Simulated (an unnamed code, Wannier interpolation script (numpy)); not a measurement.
## CuTe: Hall response under strain

How sensitive is the Hall response of CuTe to the lattice?

Calculated with the unnamed code; PBEsol, plane waves, spinors with spin–orbit coupling; Wannier interpolation.

Most raw output is cut from this account.

### 1. Starting point

The structure is orthorhombic, space group Immm (No. 71). The conventional cell has a = 3.897 Å, b = 4.030 Å, c = 5.282 Å, α = 90.00°, β = 90.00°, γ = 90.00°. Cu has 6 Te at 2.64 to 2.80 Å nearest. Nearest to Te lie 6 Cu at 2.64 to 2.80 Å. Farther neighbours and most contacts between anions are not listed.

The cell is taken from the Materials Project. The cell comes from a database of computed structures and need not be a phase that has been made.

### 2. SCF on spinors, the unnamed code

Without spin–orbit coupling the spin Hall conductivity of a non-magnetic crystal vanishes, so the run uses two-component states. It also sets the energy scale for the windows of the Wannier step. A path through the zone is solved too, as a test for the model.

Contents of input.yaml:

```yaml
crystal:
  lattice:
    - [-1.94838, 2.014965, 2.641155]
    - [1.94838, -2.014965, 2.641155]
    - [1.94838, 2.014965, -2.641155]
  atoms:
    - { symbol: Cu, position: [0.0, 0.5, 0.5] }
    - { symbol: Te, position: [0.5, 0.0, 0.5] }
kpoints:
  mp_grid: { grid: [8, 8, 8] }
  band_path:
    path:
      - [0.0, 0.0, 0.0]
      - [0.5, 0.5, -0.5]
      - [0.3860503164, 0.6139496836, -0.3860503164]
      - [-0.3860503164, 0.3860503164, 0.3860503164]
      - [0.0, 0.0, 0.0]
      - [0.3955081248, -0.3955081248, 0.3955081248]
    npoints: 15
scf:
  occupations: { method: fermi_dirac, width: 0.05 }
  n_extra_bands: 5
  max_iter: 120
hamiltonian:
  xc: pbesol
magnetization:
  noncollinear: true
  spin_orbit: true
output:
  write_bands: true
  eigenvalues: true
checkpoint:
  write: ck
```

On the command line:

```sh
$ dft run input.yaml --threads 2 --pin off --max-ram 5120MiB --backend cpu --events-out ev --progress --plain --runs-dir out
```

Run time: 21 s. Hardware: 2 threads of Arm Neoverse V1, shared host; peak memory 0.6 GiB.

This step gave:

* Fermi energy: 12.19 eV

The run, held to time reversal, converged; its Fermi energy lies at 12.19 eV on this program's zero.

### 3. The Wannier set

Hall sums need up to millions of k-points, far too many to solve directly. Wannier functions carry the Hamiltonian from a coarse mesh to any point. States in the frozen window are kept exactly on the mesh, and the wide outer window gives the s and p orbitals states to project on.

Trial orbitals: Cu 4s, Cu 3d, Te 5s and Te 5p (20 spinor functions). The windows are counted from the Fermi energy of the run before: outer to 10.3 eV above it, frozen to -0.8 eV.

input.yaml, the sections that differ from step 2:

```yaml
kpoints:
  mp_grid: { grid: [8, 8, 8] }
checkpoint:
  read: ck
output:
  wannier:
    kmesh: [5, 5, 5]
    projections:
      - { species: Cu, l: s, shell: 4 }
      - { species: Cu, l: d, shell: 3 }
      - { species: Te, l: s, shell: 5 }
      - { species: Te, l: p, shell: 5 }
    seedname: w
    disentanglement: { window: [-1.09, 22.55], frozen_window: [-1.09, 11.34] }
# crystal, scf, hamiltonian, magnetization: as in step 2
```

It took 28 s on 2 threads; peak memory 0.64 GiB.

The run warns that some states missed the solver's threshold; the test on the path below shows whether that reached the model.

The run wrote the overlaps, projections and energies for the next step.

### 4. Interpolation on dense meshes

Now the model is summed over the zone. Several meshes show the convergence; the finer ones use the symmetry of the state to skip equivalent points.

A script picks the subspace from the projections, lowers the spread by a short descent, and takes spin and orbital operators from the orthonormalised projections. Pairs of states closer than 0.02 eV are damped in the spin and orbital sums (the key broadening serves the optics alone). Meshes are rounded to multiples of the Wannier mesh, and the results are averaged over the point group, which imposes its zeros and equalities. The tops of the windows are set anew from the energies on the Wannier mesh. 

Contents of berry.in:

```
seed = w
model = projections
fermi_energy = 12.19313
temperature = 300
threads = 2
electrons = 17
meshes = 20 20 20  45 45 45  70 70 70
reduce_mesh = true
outer_window = -1.09 21.03
frozen_window = -1.09 12.07
subspace_iterations = 15
spread_steps = 150
start = atomic
broadening = 0.1
bands_file = bands.tsv
path = 0 0 0  0.5 0.5 -0.5  0.38605032 0.61394968 -0.38605032  -0.38605032 0.38605032 0.38605032  0 0 0  0.39550812 -0.39550812 0.39550812
check_window = 0.3
```

On the command line:

```sh
$ python berry.py berry.in
```

Run time: 35 s. Hardware: 2 threads; peak memory 0.33 GiB; 64 s of CPU time.

The model misses the run's bands near the Fermi energy by more than 50 meV r.m.s. or 400 meV, so its sums are not taken as properties.

This step gave:

```
least singular value of the projections            : 0.3438
miss along the path near the Fermi energy, r.m.s.  : 0.1650 eV
miss along the path near the Fermi energy, largest : 0.3947 eV
```

### 5. The state with spin–orbit coupling, the unnamed code

The cell is changed (volume strain -0.030, counted from the unstrained cell), and the chain is run anew.

The cell differs from the one that the last finished run ended in (a 3.851 → 3.812 Å, b 3.851 → 3.812 Å, c 3.851 → 3.812 Å).

input.yaml, the sections that differ from step 3:

```yaml
crystal:
  lattice:
    - [-1.92869805, 1.99461043, 2.61447484]
    - [1.92869805, -1.99461043, 2.61447484]
    - [1.92869805, 1.99461043, -2.61447484]
  atoms:
    - { symbol: Cu, position: [0.0, 0.5, 0.5] }
    - { symbol: Te, position: [0.5, 0.0, 0.5] }
kpoints:
  mp_grid: { grid: [8, 8, 8] }
  band_path:
    path:
      - [0.0, 0.0, 0.0]
      - [0.5, 0.5, -0.5]
      - [0.3860503169, 0.6139496831, -0.3860503169]
      - [-0.3860503169, 0.3860503169, 0.3860503169]
      - [0.0, 0.0, 0.0]
      - [0.3955081256, -0.3955081256, 0.3955081256]
    npoints: 15
output:
  write_bands: true
  eigenvalues: true
checkpoint:
  write: ck
# scf, hamiltonian, magnetization: as in step 3
```

On the command line:

```sh
$ dft run input.yaml --threads 2 --pin off --max-ram 5120MiB --backend cpu --events-out ev --progress --plain --runs-dir out
```

Elapsed: 21 s, on 2 threads; peak memory 0.6 GiB.

Numbers from this step:

| Property | Result |
| --- | --- |
| Fermi energy | 12.76 eV |

The run, held to time reversal, converged; its Fermi energy lies at 12.76 eV on this program's zero.

### 6. Overlaps and projections

The Wannier step is made anew for this run.

Trial orbitals: Cu 4s, Cu 3d, Te 5s and Te 5p (20 spinor functions). The windows are counted from the Fermi energy of the run before: outer to 10.5 eV above it, frozen to -0.9 eV.

input.yaml, the sections that differ from step 5:

```yaml
kpoints:
  mp_grid: { grid: [8, 8, 8] }
checkpoint:
  read: ck
output:
  wannier:
    kmesh: [5, 5, 5]
    projections:
      - { species: Cu, l: s, shell: 4 }
      - { species: Cu, l: d, shell: 3 }
      - { species: Te, l: s, shell: 5 }
      - { species: Te, l: p, shell: 5 }
    seedname: w
    disentanglement:
      window: [-0.76, 23.3]
      frozen_window: [-0.76, 11.89]
      conv_tol: 1.0e-07
      mix: 0.5
    minimise: true
    conv_tol: 1.0e-05
    max_iter: 1500
    write_tb: true
# crystal, scf, hamiltonian, magnetization: as in step 5
```

Elapsed: 33 s, on 2 threads; peak memory 0.64 GiB.

This step gave:

| Quantity | Value |
| --- | --- |
| gauge-invariant spread | 21.61 Å² |
| total spread | 25.47 Å² |
| line searches of the spread | 81 |
| subspace iterations | 33 |
| mean miss of frozen states between mesh points | 0.01544 eV |

The run warns that some states missed the solver's threshold; the test on the path below shows whether that reached the model.

### 7. Sums over the zone

The script again builds its own model from the overlaps and sums it.

Contents of berry.in:

```
seed = w
model = projections
fermi_energy = 12.76098
temperature = 300
threads = 2
electrons = 17
meshes = 20 20 20  45 45 45  70 70 70
reduce_mesh = true
outer_window = -0.76 21.57
frozen_window = -0.76 12.60
subspace_iterations = 15
spread_steps = 150
start = atomic
broadening = 0.1
bands_file = bands.tsv
path = 0 0 0  0.5 0.5 -0.5  0.38605032 0.61394968 -0.38605032  -0.38605032 0.38605032 0.38605032  0 0 0  0.39550813 -0.39550813 0.39550813
check_window = 0.3
```

On the command line:

```sh
$ python berry.py berry.in
```

It took 36 s on 2 threads; peak memory 0.33 GiB.

The model misses the run's bands near the Fermi energy by more than 50 meV r.m.s. or 400 meV, so its sums are not taken as properties.

This step gave:

| Item | Value |
| --- | --- |
| least singular value of the projections | 0.3332 |
| miss along the path near the Fermi energy, r.m.s. | 0.2195 eV |
| miss along the path near the Fermi energy, largest | 0.4600 eV |

### 8. The state with spin–orbit coupling, the unnamed code

The cell is changed (axial strain -0.040, counted from the unstrained cell), and the chain is run anew.

The cell differs from the one that the last finished run ended in (a 3.812 → 3.823 Å, b 3.812 → 3.823 Å, c 3.812 → 3.823 Å, α 119.2 → 117.3°, β 116.9 → 114.9°, γ 93.4 → 96.9°).

input.yaml, the sections that differ from step 6:

```yaml
crystal:
  lattice:
    - [-1.98855701, 2.05651504, 2.5355088]
    - [1.98855701, -2.05651504, 2.5355088]
    - [1.98855701, 2.05651504, -2.5355088]
  atoms:
    - { symbol: Cu, position: [0.0, 0.5, 0.5] }
    - { symbol: Te, position: [0.5, 0.0, 0.5] }
kpoints:
  mp_grid: { grid: [7, 7, 7] }
  band_path:
    path:
      - [0.0, 0.0, 0.0]
      - [0.5, 0.5, -0.5]
      - [0.4037750429, 0.5962249571, -0.4037750429]
      - [-0.4037750429, 0.4037750429, 0.4037750429]
      - [0.0, 0.0, 0.0]
      - [0.4144650208, -0.4144650208, 0.4144650208]
    npoints: 15
output:
  write_bands: true
  eigenvalues: true
checkpoint:
  write: ck
# scf, hamiltonian, magnetization: as in step 6
```

On the command line:

```sh
$ dft run input.yaml --threads 2 --pin off --max-ram 5120MiB --backend cpu --events-out ev --progress --plain --runs-dir out
```

Run time: 17 s. Hardware: 2 threads; peak memory 0.55 GiB; 33 s of CPU time.

Read from the output:

```
Fermi energy : 12.17 eV
```

The run, held to time reversal, converged; its Fermi energy lies at 12.17 eV on this program's zero.

### 9. Wannier functions

Trial orbitals: Cu 4s, Cu 3d, Te 5s and Te 5p (20 spinor functions). The windows are counted from the Fermi energy of the run before: outer to 11.0 eV above it, frozen to -1.0 eV.

input.yaml, the sections that differ from step 8:

```yaml
kpoints:
  mp_grid: { grid: [7, 7, 7] }
checkpoint:
  read: ck
output:
  wannier:
    kmesh: [5, 5, 5]
    projections:
      - { species: Cu, l: s, shell: 4 }
      - { species: Cu, l: d, shell: 3 }
      - { species: Te, l: s, shell: 5 }
      - { species: Te, l: p, shell: 5 }
    seedname: w
    disentanglement: { window: [-1.14, 23.14], frozen_window: [-1.14, 11.15] }
# crystal, scf, hamiltonian, magnetization: as in step 8
```

Run time: 24 s. Hardware: 2 threads; peak memory 0.63 GiB.

The run warns that some states missed the solver's threshold; the test on the path below shows whether that reached the model.

The run wrote the overlaps, projections and energies for the next step.

### 10. Sums over the zone

Contents of berry.in:

```
seed = w
model = projections
fermi_energy = 12.17026
temperature = 300
threads = 2
electrons = 17
meshes = 20 20 20  45 45 45  70 70 70
reduce_mesh = true
outer_window = -1.14 22.47
frozen_window = -1.14 12.10
subspace_iterations = 15
spread_steps = 150
start = atomic
broadening = 0.1
bands_file = bands.tsv
path = 0 0 0  0.5 0.5 -0.5  0.40377504 0.59622496 -0.40377504  -0.40377504 0.40377504 0.40377504  0 0 0  0.41446502 -0.41446502 0.41446502
check_window = 0.3
```

On the command line:

```sh
$ python berry.py berry.in
```

Elapsed: 33 s, on 2 threads; peak memory 0.35 GiB; 62 s of CPU time.

The model misses the run's bands near the Fermi energy by more than 50 meV r.m.s. or 400 meV, so its sums are not taken as properties.

This step gave:

```yaml
least_singular_value_of_the_projections: 0.3468
miss_along_the_path_near_the_fermi_energy_r_m_s: 0.1183 eV
miss_along_the_path_near_the_fermi_energy_largest: 0.3906 eV
```

### 11. What came out

| Quantity | Value |
| --- | --- |
| comparison | none obtained |

**Reading.** Fewer than two runs gave values that stand (unstrained: the model missed its limits, volume strain -0.030: the model missed its limits and axial strain -0.040: the model missed its limits), so the series gives no comparison.

[Logs and program files are shortened in this print: banners, set-up blocks, solver, clock and traceback lines can be left out without a mark of their own.]

[Logs are printed without paths, hosts, clocks, repeated set-up lines and the standing remarks that a program may print on its own settings, such as how far it seeks lower states.]

[Hosts, paths, dates, database ids (printed as entryN), source tags and the programs' standing remarks are cut or masked in the printed files.]

[Where a cell is said to come from a database of computed structures, the database is the Materials Project.]

[Lattice constants of own cells that a recipe calls measured were typed without a cited source.]
